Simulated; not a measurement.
# V_O (site 1) (+1) in a 72-atom cell of AlPO4 (P3_121)

Aim: the structure, spin and electronic states of V_O (site 1) in AlPO4 (P3_121) with charge +1. The model is a cell of 72 host atoms with 1 O taken out.

Main program and level: unnamed code; plane-wave PAW DFT, PBEsol; relaxation and single points of a defect supercell at fixed charge in a uniform background.

## 1. Starting point

The cell holds 71 atoms: 12 Al, 12 P and 47 O. Cell: a = 9.958 Å, b = 9.958 Å, c = 11.022 Å, α = 90.0°, β = 90.0°, γ = 120.0°. It derives from AlPO4 (space group P3_121). Nearest the centre at fractional (0.293, 0.421, 0.450): P6 at 1.54 Å, Al18 at 1.75 Å, O9 at 2.48 Å, O12 at 2.50 Å, O17 at 2.53 Å, O30 at 2.81 Å, O15 at 2.85 Å, O28 at 2.90 Å. The cell carries charge +1.

The host's dielectric constants go in as inputs: (2.41, 2.41, 2.45) for the electrons alone, 4.71 with the ions, from a response run on this crystal (DFPT, PBEsol) at that run's own cell.

The cell's shortest repeat is 10.0 Å.

The total moment is held at 1 μB.

## 2. Relaxing the atoms, PBEsol

Each atom starts 0.05 Å or so off its site in a random direction. Forces are taken at one point at (¼, ¼, ¼). The cell holds 1 electron fewer than the neutral one, with a uniform background that keeps it neutral on the whole. The electron count is odd, so at least one spin is unpaired; this run locks the moment at 1 μB.

The input, qp1_M1.relax/input.yaml:

```yaml
crystal:
  lattice:
    - [9.957685, 6.0e-08, 0.0]
    - [-4.97884255, 8.62360814, 0.0]
    - [0.0, 0.0, 11.02217119]
  atoms:
    - { symbol: Al, position: [0.23358586, 0.0, 0.33333333] }
    - { symbol: Al, position: [0.0, 0.23358586, 0.66666667] }
    - { symbol: Al, position: [0.26641414, 0.26641414, 0.0] }
    - { symbol: P, position: [0.23366027, 0.0, 0.83333333] }
    - { symbol: P, position: [0.0, 0.23366027, 0.16666667] }
    - { symbol: P, position: [0.26633973, 0.26633973, 0.5] }
    - { symbol: O, position: [0.12864731, 0.20722959, 0.11620082] }
    - { symbol: O, position: [0.07858228, 0.37135269, 0.78286749] }
    - { symbol: O, position: [0.42141772, 0.29277041, 0.55046584] }
    - { symbol: O, position: [0.37135269, 0.07858228, 0.21713251] }
    - { symbol: O, position: [0.20722959, 0.12864731, 0.88379918] }
    - { symbol: O, position: [0.20768201, 0.14553231, 0.3975139] }
    - { symbol: O, position: [0.35446769, 0.0621497, 0.73084723] }
    - { symbol: O, position: [0.4378503, 0.29231799, 0.06418056] }
    - { symbol: O, position: [0.0621497, 0.35446769, 0.26915277] }
    - { symbol: O, position: [0.29231799, 0.4378503, 0.93581944] }
    - { symbol: O, position: [0.14553231, 0.20768201, 0.6024861] }
    - { symbol: Al, position: [0.23358586, 0.5, 0.33333333] }
    - { symbol: Al, position: [0.0, 0.73358586, 0.66666667] }
    - { symbol: Al, position: [0.26641414, 0.76641414, 0.0] }
    - { symbol: P, position: [0.23366027, 0.5, 0.83333333] }
    - { symbol: P, position: [0.0, 0.73366027, 0.16666667] }
    - { symbol: P, position: [0.26633973, 0.76633973, 0.5] }
    - { symbol: O, position: [0.12864731, 0.70722959, 0.11620082] }
    - { symbol: O, position: [0.29277041, 0.92141772, 0.44953416] }
    - { symbol: O, position: [0.07858228, 0.87135269, 0.78286749] }
    - { symbol: O, position: [0.42141772, 0.79277041, 0.55046584] }
    - { symbol: O, position: [0.37135269, 0.57858228, 0.21713251] }
    - { symbol: O, position: [0.20722959, 0.62864731, 0.88379918] }
    - { symbol: O, position: [0.20768201, 0.64553231, 0.3975139] }
    - { symbol: O, position: [0.35446769, 0.5621497, 0.73084723] }
    - { symbol: O, position: [0.4378503, 0.79231799, 0.06418056] }
    - { symbol: O, position: [0.0621497, 0.85446769, 0.26915277] }
    - { symbol: O, position: [0.29231799, 0.9378503, 0.93581944] }
    - { symbol: O, position: [0.14553231, 0.70768201, 0.6024861] }
    - { symbol: Al, position: [0.73358586, 0.0, 0.33333333] }
    - { symbol: Al, position: [0.5, 0.23358586, 0.66666667] }
    - { symbol: Al, position: [0.76641414, 0.26641414, 0.0] }
    - { symbol: P, position: [0.73366027, 0.0, 0.83333333] }
    - { symbol: P, position: [0.5, 0.23366027, 0.16666667] }
    - { symbol: P, position: [0.76633973, 0.26633973, 0.5] }
    - { symbol: O, position: [0.62864731, 0.20722959, 0.11620082] }
    - { symbol: O, position: [0.79277041, 0.42141772, 0.44953416] }
    - { symbol: O, position: [0.57858228, 0.37135269, 0.78286749] }
    - { symbol: O, position: [0.92141772, 0.29277041, 0.55046584] }
    - { symbol: O, position: [0.87135269, 0.07858228, 0.21713251] }
    - { symbol: O, position: [0.70722959, 0.12864731, 0.88379918] }
    - { symbol: O, position: [0.70768201, 0.14553231, 0.3975139] }
    - { symbol: O, position: [0.85446769, 0.0621497, 0.73084723] }
    - { symbol: O, position: [0.9378503, 0.29231799, 0.06418056] }
    - { symbol: O, position: [0.5621497, 0.35446769, 0.26915277] }
    - { symbol: O, position: [0.79231799, 0.4378503, 0.93581944] }
    - { symbol: O, position: [0.64553231, 0.20768201, 0.6024861] }
    - { symbol: Al, position: [0.73358586, 0.5, 0.33333333] }
    - { symbol: Al, position: [0.5, 0.73358586, 0.66666667] }
    - { symbol: Al, position: [0.76641414, 0.76641414, 0.0] }
    - { symbol: P, position: [0.73366027, 0.5, 0.83333333] }
    - { symbol: P, position: [0.5, 0.73366027, 0.16666667] }
    - { symbol: P, position: [0.76633973, 0.76633973, 0.5] }
    - { symbol: O, position: [0.62864731, 0.70722959, 0.11620082] }
    - { symbol: O, position: [0.79277041, 0.92141772, 0.44953416] }
    - { symbol: O, position: [0.57858228, 0.87135269, 0.78286749] }
    - { symbol: O, position: [0.92141772, 0.79277041, 0.55046584] }
    - { symbol: O, position: [0.87135269, 0.57858228, 0.21713251] }
    - { symbol: O, position: [0.70722959, 0.62864731, 0.88379918] }
    - { symbol: O, position: [0.70768201, 0.64553231, 0.3975139] }
    - { symbol: O, position: [0.85446769, 0.5621497, 0.73084723] }
    - { symbol: O, position: [0.9378503, 0.79231799, 0.06418056] }
    - { symbol: O, position: [0.5621497, 0.85446769, 0.26915277] }
    - { symbol: O, position: [0.79231799, 0.9378503, 0.93581944] }
    - { symbol: O, position: [0.64553231, 0.70768201, 0.6024861] }
  host:
    repeats: [2, 2, 1]
    atoms:
      - { symbol: Al, position: [0.46717172, 0.0, 0.33333333] }
      - { symbol: Al, position: [0.0, 0.46717172, 0.66666667] }
      # ... 16 more atoms of the perfect host
total_charge: 1
basis:
  ecutwfc: 420
  xc_grid: 2
hamiltonian:
  xc: pbesol
kpoints:
  mp_grid: { grid: [1, 1, 1], shift: [0.25, 0.25, 0.25] }
magnetization:
  spin_polarized: true
  initial_magnetization: 1
  spin_locking: { lock_magnetization: hard }
scf:
  occupations: { method: fixed }
  max_iter: 100
output:
  forces: true
  charged_corrections:
    epsilon: [2.41, 2.41, 2.45]
    static_epsilon: 4.71
    defect_position: [0.29277, 0.421418, 0.449534]
relax:
  f_tol: 0.02
  max_steps: 80
  random_displacement: { amplitude: 0.05, seed: 1055 }
checkpoint:
  write: "../qp1_M1.relax.run"
  compress: false
  write_wavefunctions: true
  write_every: 100000
```

The run is started by

```bash
> dft run input.yaml --threads 4 --pin off --max-ram 7536MiB --backend cpu --events-out ev --progress --plain --runs-dir out
```

Numbers of over 12 decimals in the logs are rounded to 6 here.

What it wrote:

```text
[... repeated set-up lines and file paths are left out, and long positions are rounded to six places ...]
Engine: dft, aarch64-unknown-linux-gnu
Pseudopotentials: kind: paw
Pseudopotential: Al, paw, valence charge 3, recommended cutoff 420 eV (normal), Al.paw
Pseudopotential: P, paw, valence charge 5, recommended cutoff 420 eV (normal), P.paw
Pseudopotential: O, paw, valence charge 6, recommended cutoff 420 eV (normal), O.paw
Functional definition: PBEsol
  exchange = pbesol_x
  correlation = pbesol_c
Crystal: 71 atoms, lattice volume = 946.487 Å³
Basis set: ecut = 420 eV, 18493 PW (Γ), exchange–correlation on 144×144×150 points (8 copies of the dense FFT grid, shifted against one another)
Bands: 260, of which v1, the nominal top of the filled ones, is band 189 counted from 1 (188 counted from 0)
Symmetry: 1 space group operations
k-points: 1
Non-local potential: Al, projectors of the file, l = 0: 2, l = 1: 2, l = 2: 1
Non-local potential: P, projectors of the file, l = 0: 2, l = 1: 2, l = 2: 2
Non-local potential: O, projectors of the file, l = 0: 2, l = 1: 2, l = 2: 1
PAW form: soft (Blöchl's): semilocal exchange-correlation on the pseudo side does not see the compensation charge
PAW frozen core: Al, regenerated for the run's functional, and the local potential with it (the file was generated under x = pbe(κ = 0.804, μ = 0.219515), c = pbe(β = 0.066725))
PAW frozen core: P, regenerated for the run's functional, and the local potential with it (the file was generated under x = pbe(κ = 0.804, μ = 0.219515), c = pbe(β = 0.066725))
PAW frozen core: O, regenerated for the run's functional, and the local potential with it (the file was generated under x = pbe(κ = 0.804, μ = 0.219515), c = pbe(β = 0.066725))
PAW one-centre angular grid: Al, 110 points (default); XC on 64 Gauss nodes
PAW one-centre angular grid: P, 110 points (default); XC on 64 Gauss nodes
PAW one-centre angular grid: O, 110 points (default); XC on 64 Gauss nodes
Initial density: superposition of atomic densities (chi_scale 0.1, normalization cell, long waves kept (reshape's long-wave potential 0.16 eV rms))
Starting moments: Σ|m| = 1 μB on 71 of 71 sites
Initial wavefunctions: pseudopotential atomic-orbital guess
Functional: x = pbesol(κ = 0.804, μ = 0.123457), c = pbesol(β = 0.046)
SCF iter   1: F=—  HF=-41640.343671 eV  |F-HF|=—  |Δ(HF+E_count)|=         —  Δρ=6.19e-2 (↑6.09e-2 ↓6.19e-2)  dr2=1.31e2  dr2_m=2.11e-1  M=1.000 μB ∫|m|=1.045 μB  β_m=0.30  ethr=3.10e-3  ⟨swp⟩=6.0  Hψ=1712  notcnv=0  defer=134
preconditioner: auto → Resta (q_TF=auto, 2.340 Å⁻¹)  ε∞=2.8  [insulator: Δε(μ)=2.231 eV  Ē_g=17.631 eV  n_scr=212 (ndim 8)  ℏωp=23.4 eV  f_vac=0.014  ε∞_Penn≈2.8]
spin=Collinear: Resta preconditioning applied to the charge; magnetization (m = ρ↑ − ρ↓) channel mixes plain (no charge-response kernel on spin).
SCF iter   2: F=—  HF=-41608.525273 eV  |F-HF|=—  |Δ(HF+E_count)|=    3.18e1  Δρ=2.81e-2 (↑2.76e-2 ↓2.81e-2)  dr2=2.64e1  dr2_m=9.76e-2  M=1.000 μB ∫|m|=1.032 μB  β_m=0.41  ethr=3.10e-3  ⟨swp⟩=4.0  Hψ=939  notcnv=0  defer=139
SCF iter   3: F=—  HF=-41602.193152 eV  |F-HF|=—  |Δ(HF+E_count)|=    6.33e0  Δρ=1.26e-2 (↑1.25e-2 ↓1.26e-2)  dr2=2.77e0  dr2_m=1.30e-2  M=1.000 μB ∫|m|=1.045 μB  β_m=0.67  ethr=3.10e-3  ⟨swp⟩=3.0  Hψ=799  notcnv=0  defer=139
SCF iter   4: F=—  HF=-41602.055806 eV  |F-HF|=—  |Δ(HF+E_count)|=   1.37e-1  Δρ=2.84e-3 (↑2.04e-3 ↓2.84e-3)  dr2=2.24e-1  dr2_m=3.49e-3  M=1.000 μB ∫|m|=1.079 μB  β_m=0.58  ethr=7.35e-4  ⟨swp⟩=3.5  Hψ=747  notcnv=0  defer=139
SCF iter   5: F=—  HF=-41602.041448 eV  |F-HF|=—  |Δ(HF+E_count)|=   1.44e-2  Δρ=8.11e-4 (↑8.11e-4 ↓7.68e-4)  dr2=2.29e-2  dr2_m=1.13e-4  M=1.000 μB ∫|m|=1.051 μB  β_m=0.71  ethr=5.94e-5  ⟨swp⟩=3.5  Hψ=784  notcnv=0  defer=139
SCF iter   6: F=—  HF=-41602.065283 eV  |F-HF|=—  |Δ(HF+E_count)|=   2.38e-2  Δρ=4.86e-4 (↑4.18e-4 ↓4.86e-4)  dr2=6.46e-3  dr2_m=7.10e-5  M=1.000 μB ∫|m|=1.052 μB  β_m=0.72  ethr=6.07e-6  ⟨swp⟩=4.0  Hψ=967  notcnv=0  defer=139
SCF iter   7: F=—  HF=-41602.069153 eV  |F-HF|=—  |Δ(HF+E_count)|=   3.87e-3  Δρ=2.35e-4 (↑1.68e-4 ↓2.35e-4)  dr2=1.36e-3  dr2_m=4.38e-5  M=1.000 μB ∫|m|=1.053 μB  β_m=0.71  ethr=1.71e-6  ⟨swp⟩=3.0  Hψ=885  notcnv=0  defer=139
SCF iter   8: F=—  HF=-41602.069695 eV  |F-HF|=—  |Δ(HF+E_count)|=   5.42e-4  Δρ=9.79e-5 (↑8.68e-5 ↓9.79e-5)  dr2=2.79e-4  dr2_m=1.48e-6  M=1.000 μB ∫|m|=1.053 μB  β_m=0.64  ethr=3.61e-7  ⟨swp⟩=2.5  Hψ=848  notcnv=0  defer=139
SCF iter   9: F=—  HF=-41602.069798 eV  |F-HF|=—  |Δ(HF+E_count)|=   1.03e-4  Δρ=2.00e-5 (↑2.00e-5 ↓1.90e-5)  dr2=1.48e-5  dr2_m=1.89e-7  M=1.000 μB ∫|m|=1.054 μB  β_m=0.76  ethr=7.40e-8  ⟨swp⟩=3.0  Hψ=882  notcnv=0  defer=139
SCF iter  10: F=—  HF=-41602.069833 eV  |F-HF|=—  |Δ(HF+E_count)|=   3.55e-5  Δρ=1.69e-5 (↑1.45e-5 ↓1.69e-5)  dr2=7.89e-6  dr2_m=8.57e-8  M=1.000 μB ∫|m|=1.054 μB  β_m=0.65  ethr=2.65e-9  ⟨swp⟩=4.0  Hψ=1470  notcnv=0
SCF iter  11: F=-41602.069836 eV  HF=-41602.069835 eV  |F-HF|=6.75e-7  |Δ(HF+E_count)|=   1.86e-6  Δρ=3.34e-6 (↑3.18e-6 ↓3.34e-6)  dr2=3.51e-7  dr2_m=3.04e-9  M=1.000 μB ∫|m|=1.054 μB  ethr=2.09e-9  ⟨swp⟩=4.0  Hψ=1352  notcnv=0
SCF 1 converged in 11 iterations: F = -41602.069836 eV  dr2 = 3.51e-7
  greatest PAW one-centre occupation: 0.873 electrons in one spin orbital (limit 2), on the O atom at site 16 (counted from 0), in its partial waves of l = 0
relax step   1: F+E_penalty+E_count = -41602.06983566 eV  Δ(F+E_penalty+E_count) = +0.000e0 eV  max|allowed force component| = 4.414e0 eV/Å  Δτ_max = 0.0000 Å  (11 SCF iters, dr2 threshold 1.00e-5 eV, accepted)
[... the SCF cycles and remarks between the steps are left out from here to the last step ...]
relax step   2: F+E_penalty+E_count = -41603.90994047 eV  Δ(F+E_penalty+E_count) = -1.840e0 eV  max|allowed force component| = 2.762e0 eV/Å  Δτ_max = 0.0636 Å  (6 SCF iters, dr2 threshold 1.00e-4 eV, accepted)
relax step   3: F+E_penalty+E_count = -41605.33606132 eV  Δ(F+E_penalty+E_count) = -1.426e0 eV  max|allowed force component| = 1.033e0 eV/Å  Δτ_max = 0.2000 Å  (7 SCF iters, dr2 threshold 1.00e-4 eV, accepted)
relax step   4: F+E_penalty+E_count = -41605.48445729 eV  Δ(F+E_penalty+E_count) = -1.484e-1 eV  max|allowed force component| = 2.183e-1 eV/Å  Δτ_max = 0.1293 Å  (6 SCF iters, dr2 threshold 1.00e-4 eV, accepted)
relax step   5: F+E_penalty+E_count = -41605.52438687 eV  Δ(F+E_penalty+E_count) = -3.993e-2 eV  max|allowed force component| = 1.825e-1 eV/Å  Δτ_max = 0.0568 Å  (7 SCF iters, dr2 threshold 2.98e-6 eV, accepted)
relax step   6: F+E_penalty+E_count = -41605.59267487 eV  Δ(F+E_penalty+E_count) = -6.829e-2 eV  max|allowed force component| = 2.052e-1 eV/Å  Δτ_max = 0.1942 Å  (8 SCF iters, dr2 threshold 2.08e-6 eV, accepted)
relax step   7: F+E_penalty+E_count = -41605.66232621 eV  Δ(F+E_penalty+E_count) = -6.965e-2 eV  max|allowed force component| = 3.517e-1 eV/Å  Δτ_max = 0.1925 Å  (6 SCF iters, dr2 threshold 2.94e-5 eV, accepted)
relax step   8: F+E_penalty+E_count = -41605.77773131 eV  Δ(F+E_penalty+E_count) = -1.154e-1 eV  max|allowed force component| = 5.998e-1 eV/Å  Δτ_max = 0.1939 Å  (6 SCF iters, dr2 threshold 1.00e-4 eV, accepted)
relax step   9: F+E_penalty+E_count = -41605.95646620 eV  Δ(F+E_penalty+E_count) = -1.787e-1 eV  max|allowed force component| = 8.423e-1 eV/Å  Δτ_max = 0.1948 Å  (6 SCF iters, dr2 threshold 1.00e-4 eV, accepted)
relax step  10: F+E_penalty+E_count = -41606.09471960 eV  Δ(F+E_penalty+E_count) = -1.383e-1 eV  max|allowed force component| = 6.856e-1 eV/Å  Δτ_max = 0.1277 Å  (5 SCF iters, dr2 threshold 1.00e-4 eV, accepted)
relax step  11: F+E_penalty+E_count = -41606.08132491 eV  Δ(F+E_penalty+E_count) = +1.339e-2 eV  max|allowed force component| = 1.256e0 eV/Å  Δτ_max = 0.1914 Å  (6 SCF iters, dr2 threshold 1.00e-4 eV, rejected (line search))
relax step  12: F+E_penalty+E_count = -41606.20687053 eV  Δ(F+E_penalty+E_count) = -1.122e-1 eV  max|allowed force component| = 8.302e-2 eV/Å  Δτ_max = 0.0957 Å  (9 SCF iters, accepted)
relax step  13: F+E_penalty+E_count = -41606.22469466 eV  Δ(F+E_penalty+E_count) = -1.782e-2 eV  max|allowed force component| = 7.718e-2 eV/Å  Δτ_max = 0.1000 Å  (8 SCF iters, dr2 threshold 4.31e-7 eV, accepted)
relax step  14: F+E_penalty+E_count = -41606.22737256 eV  Δ(F+E_penalty+E_count) = -2.678e-3 eV  max|allowed force component| = 1.346e-1 eV/Å  Δτ_max = 0.0203 Å  (8 SCF iters, accepted)
relax step  15: F+E_penalty+E_count = -41606.22786283 eV  Δ(F+E_penalty+E_count) = -4.903e-4 eV  max|allowed force component| = 7.584e-2 eV/Å  Δτ_max = 0.0140 Å  (5 SCF iters, dr2 threshold 1.57e-5 eV, accepted)
relax step  16: F+E_penalty+E_count = -41606.22811582 eV  Δ(F+E_penalty+E_count) = -2.530e-4 eV  max|allowed force component| = 1.588e-2 eV/Å  Δτ_max = 0.0054 Å  (5 SCF iters, dr2 threshold 1.83e-6 eV, accepted)
iter 1 solved again at ethr=4.29e-11 eV; its pass at ethr=3.10e-3 eV (dr2=1.62e-7 eV) is discarded
SCF iter   1: F=—  HF=-41606.228116 eV  |F-HF|=—  |Δ(HF+E_count)|=         —  Δρ=2.53e-6 (↑2.18e-6 ↓2.53e-6)  dr2=1.61e-7  dr2_m=1.98e-9  M=1.000 μB ∫|m|=1.035 μB  β_m=0.30  ethr=4.29e-11  ⟨swp⟩=1.0  Hψ=1186  notcnv=0  defer=139
iter 2 did not close the SCF: its close was put off for a magnetic moment that had not settled (scf_convergence_deferred on its scf_iter line)
SCF iter   2: F=-41606.228116 eV  HF=-41606.228116 eV  |F-HF|=8.55e-9  |Δ(HF+E_count)|=   1.13e-8  Δρ=1.38e-6 (↑1.27e-6 ↓1.38e-6)  dr2=5.85e-8  dr2_m=9.27e-10  M=1.000 μB ∫|m|=1.035 μB  β_m=0.46  ethr=2.65e-11  ⟨swp⟩=2.5  Hψ=1420  notcnv=0
SCF iter   3: F=-41606.228116 eV  HF=-41606.228116 eV  |F-HF|=7.81e-9  |Δ(HF+E_count)|=   1.29e-8  Δρ=4.97e-7 (↑4.90e-7 ↓4.97e-7)  dr2=1.36e-8  dr2_m=1.85e-10  M=1.000 μB ∫|m|=1.035 μB  ethr=1.55e-11  ⟨swp⟩=2.0  Hψ=1384  notcnv=0
SCF 17 converged in 3 iterations: F = -41606.228116 eV  dr2 = 1.36e-8
relax step  17: F+E_penalty+E_count = -41606.22811588 eV  Δ(F+E_penalty+E_count) = -6.324e-8 eV  max|allowed force component| = 1.587e-2 eV/Å  Δτ_max = 0.0000 Å  (3 SCF iters, accepted)
NSCF: frozen V_eff on 1 k-points
the band table was solved once a step of the walk had ended and its energy, with any forces and stress, was formed, with the checks that follow a solve (2778 applications of the Hamiltonian). They found nothing against the state; [...]
SCF converged after 3 iterations
Magnetization: 1.0000 μB (189.0000 up, 188.0000 down)
Absolute magnetization: 1.0426 μB (∫|ρ↑−ρ↓|, with the PAW one-centre terms)
Spin contamination: 0.0015 ħ² per cell (⟨S²⟩ above its minimum at these occupations)
Per-site moments (μB) at R_I (Å): [(0.00274954, 0.715955), (5.111804211083866e-5, 0.716648), (2.8091437169134523e-6, 0.720049), [... 68 left out ...]
Free energy (F): -41606.228116 eV
Harris-Foulkes:  -41606.228116 eV  (|F-HF|=7.81e-9)
Internal energy: -41606.228116 eV  (E = F + TS)
E sigma→0 (E₀):  -41606.228116 eV
Fermi energy:    3.365100 (↑ 3.365100, ↓ 1.968161) eV
--- Per-component energies (eV) ---
  E_band       = -1884.540936
  E_kinetic    = 9576.384936
  E_local      = -25021.455124  (includes V_loc(G=0)·N_el)
  E_nonlocal   = 2761.331318
  E_hartree    = 9078.508705
  E_xc         = -4649.621431
  E_vxc        = -5497.087295  (∫ρ·V_xc dr)
  E_paw        = -19306.549146  (= ΣΔE_a)
  E_vpaw       = -1860.852490  (= ΣTr[D̂ρ^β])
  E_aug_tail   = 0.118764  (compensation charges beyond the density's cutoff)
  E_ewald      = -14047.387490
  E_core_change = 2.441353  (= ΣΔE_core)
  E_smearing   = -0.000000  (= −TS)
  E_closure    = -0.000000  (closes the sum)
  E_deformation_potential = 11.166250  (in the stress; not in F)
  Σ components = -41606.228116   (vs F -41606.228116, Δ=0.00e0)
--- Forces (eV/Å), atoms counted from 1 ---
  atom   1  Al    -0.00070003    -0.00088116     0.00326114
  atom   2  Al     0.00319844    -0.00145686    -0.00000781
  [... 3 atoms left out ...]
  atom   6  P     -0.00521637     0.01586773    -0.00664823
  [... 2 atoms left out ...]
  atom   9  O      0.00822920    -0.00499360     0.00406605
  [... 2 atoms left out ...]
  atom  12  O      0.00353861    -0.00916295    -0.00123107
  [... 2 atoms left out ...]
  atom  15  O     -0.00083758    -0.00188944    -0.00068912
  [... 1 atom left out ...]
  atom  17  O     -0.00142436    -0.00835994     0.00400427
  atom  18  Al    -0.00168980     0.00042695     0.00094302
  [... 9 atoms left out ...]
  atom  28  O      0.00282026     0.00257638    -0.00252138
  [... 1 atom left out ...]
  atom  30  O     -0.00145073     0.00175980    -0.00003855
  atom  31  O     -0.00194576     0.00021290     0.00391427
  [... 13 atoms left out ...]
  atom  45  O     -0.00217532     0.00012166    -0.00076358
  [... 26 atoms left out ...]
  max |Σ_I F_I| component: 3.90e-5 eV/Å
--- Charged-cell corrections in eV (Makov–Payne, q = +1.000 e, ε = 4.710) ---
  F (periodic)     = -41606.228116  (uncorrected; the corrections below are reported, never added to it)
  E_corr1          = +0.440740  (monopole, q²α_M/2εL)
  F Makov-Payne    = -41605.787376  (F + E_corr1; no measured alignment; for a localised charge, not one spread in a band: unchecked)
  no potential alignment in this run, which stands beside a crystal: run the host's input off dft write-host-input, and read the two finished runs by dft place-levels (neither reads a slab, a wire or a sheet, whose cell leaves a vacuum)
--- Band table (eV) ---
  k-point 0 ↑: bands = ["-18.8015", "-18.1671", "-18.0743", "-18.0440", [... 252 left out ...] "13.2126", "13.2775", "13.3388", "13.3907"]
  k-point 0 ↓: bands = ["-18.8010", "-18.1668", "-18.0712", "-18.0432", [... 252 left out ...] "13.2270", "13.3045", "13.3497", "13.4095"]
--- Relaxed structure (17 steps of the walk, 16 accepted, 0 SCFs on fresh bases) ---
  F+E_penalty+E_count = -41606.22811588 eV   max|allowed force component| = 1.587e-2 eV/Å
  atoms:
    - { symbol: Al, position: [0.240537, 0.010328, 0.334250] }
    - { symbol: Al, position: [-0.007864, 0.229371, 0.672311] }
    [... 3 atoms left out ...]
    - { symbol: P, position: [0.261941, 0.259061, 0.507618] }
    [... 2 atoms left out ...]
    - { symbol: O, position: [0.415544, 0.277333, 0.554894] }
    [... 2 atoms left out ...]
    - { symbol: O, position: [0.201007, 0.148667, 0.397549] }
    [... 2 atoms left out ...]
    - { symbol: O, position: [0.062846, 0.376932, 0.255200] }
    [... 1 atom left out ...]
    - { symbol: O, position: [0.139469, 0.202941, 0.608913] }
    - { symbol: Al, position: [0.189148, 0.574638, 0.254234] }
    [... 9 atoms left out ...]
    - { symbol: O, position: [0.366262, 0.602283, 0.201784] }
    [... 1 atom left out ...]
    - { symbol: O, position: [0.200235, 0.657238, 0.393257] }
    - { symbol: O, position: [0.341638, 0.557374, 0.724366] }
    [... 13 atoms left out ...]
    - { symbol: O, position: [0.916780, 0.290982, 0.556006] }
    [... 26 atoms left out ...]
```

It took 4.5 min on 4 threads of Arm Neoverse V2, shared host; peak memory 2.7 GiB; 18 min of CPU time.

(Continued in part 2 of 2.)

[Logs are printed without paths, hosts, clocks, repeated set-up lines and the standing remarks that a program may print on its own settings, such as how far it seeks lower states.]

[Hosts, paths, dates, database ids (printed as entryN), source tags and the programs' standing remarks are cut or masked in the printed files.]

[A defect's name tells the site on which it was built; relaxed atoms can leave that site.]

[For some hosts the program warned that the k-mesh of the response run may be too coarse for force constants and the static dielectric constant; such warnings are not shown here.]
